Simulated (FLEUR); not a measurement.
Computed results, one entry a study.

## Collinear magnetic orders of GdClO with FLEUR

It takes space group P4/nmm (No. 129, tetragonal). The conventional cell has a = 3.943 Å, b = 3.943 Å, c = 6.718 Å, α = 90.00°, β = 90.00°, γ = 90.00°. Gd has 4 O at 2.28 Å and 6 Cl at 3.07 to 3.64 Å and 4 Gd at 3.61 Å nearest. Cl has 6 Gd at 3.07 to 3.64 Å nearest. Nearest to O lie 4 Gd at 2.28 Å. Farther neighbours and most contacts between anions are not listed.

```xyz
6
Lattice="3.9428 0.0000 0.0000 0.0000 3.9428 0.0000 0.0000 0.0000 6.7180" Properties=species:S:1:pos:R:3 pbc="T T T"
Gd    0.0000    1.9714    5.5678
Gd    1.9714    0.0000    1.1503
Cl    1.9714    0.0000    4.2238
Cl    0.0000    1.9714    2.4942
O     0.0000    0.0000    0.0000
O     1.9714    1.9714    0.0000
```

* method: PBE with U = 8.2 eV, J = 0.7 eV on Gd f; all-electron FLAPW, Dirac cores, scalar-relativistic bands (and 1 further level or step)
* program: FLEUR MaX-R8.1
* settings of one run: kmax 3.95 1/bohr, gmax 11.9 1/bohr, muffin tin radii Gd: 2.69, Cl: 2.8, O: 1.52 bohr, lmax Gd: [10, 8], Cl: [10, 8], O: [6, 4], Gaussian occupations, smearing width 0.05 eV, mixer Anderson, mixing 0.05, max iterations 130, stop 0.0001 me/bohr³, collinear spin, 6×6×6 k-mesh, double counting FLL, mesh matched on, seeded occupations whole cubic f orbitals, Hund's first rule, radial mesh refined on, starting moments 7 -7 0 0 0 0 μB
* cost: 3 runs, 22 min in all on 4 MPI ranks of Arm Neoverse V1, shared host (the runs of this entry)
* notes: Only 2 starts were tried; other patterns of signs, canted and longer-period orders were not.
* lowest state found: antiferromagnetic (initial antiferro +-)
* largest site spin moment: 7.02 μB
* next finished state: ferromagnetic, 1.23 meV a seeded atom higher
* orbital moment on the atom of largest spin, along its spin (spin–orbit run): 0.00218 μB
* spin plus orbital moment: Gd 7.01 μB

The lowest state found is antiferromagnetic, reached from the start antiferro +-, with moments up to 7.02 μB. The two lowest states lie so close that the mesh, the functional or spin–orbit coupling could swap them.

[Logs and program files are shortened in this print: banners, set-up blocks, solver, clock and traceback lines can be left out without a mark of their own.]

[Logs are printed without paths, hosts, clocks, repeated set-up lines and the standing remarks that a program may print on its own settings, such as how far it seeks lower states.]

[Hosts, paths, dates, database ids (printed as entryN), source tags and the programs' standing remarks are cut or masked in the printed files.]

[Where a cell is said to come from a database of computed structures, the database is the Materials Project.]
